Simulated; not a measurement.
# Calculated records

```
BaF2 (Frankdicksonite, Fm-3m): relaxing the cell for a phonon run
1.0
     0.00000    3.02198    3.02198
     3.02198    0.00000    3.02198
     3.02198    3.02198    0.00000
Ba F
1 2
Direct
  0.00000 0.00000 0.00000
  0.25000 0.25000 0.25000
  0.75000 0.75000 0.75000
# method: DFT LDA, scalar-relativistic, plane waves, PAW; PAW set soft_1
# program: unnamed code
# settings of one run: cutoff 420 eV, 8×8×8 k-mesh, fixed occupations, PAW set soft 1
# cost: 3 runs, 11 s in all on 4 threads of Intel Xeon Platinum 8488C (Sapphire Rapids), shared host (the runs of this entry)
# notes: Spin-orbit coupling is left out, which can matter for the heavy elements here. The PAW files were made for PBE and serve the other functionals too.
# space group after relaxation (within 0.01 Å): Fm-3m
# lattice constant a: 6.044 Å
# lattice constant b: 6.044 Å
# lattice constant c: 6.044 Å
# volume per atom: 18.4 Å³
# gap on the k-mesh: 6.76 eV
```

[Logs are printed without paths, hosts, clocks, repeated set-up lines and the standing remarks that a program may print on its own settings, such as how far it seeks lower states.]

[Hosts, paths, dates, database ids (printed as entryN), source tags and the programs' standing remarks are cut or masked in the printed files.]
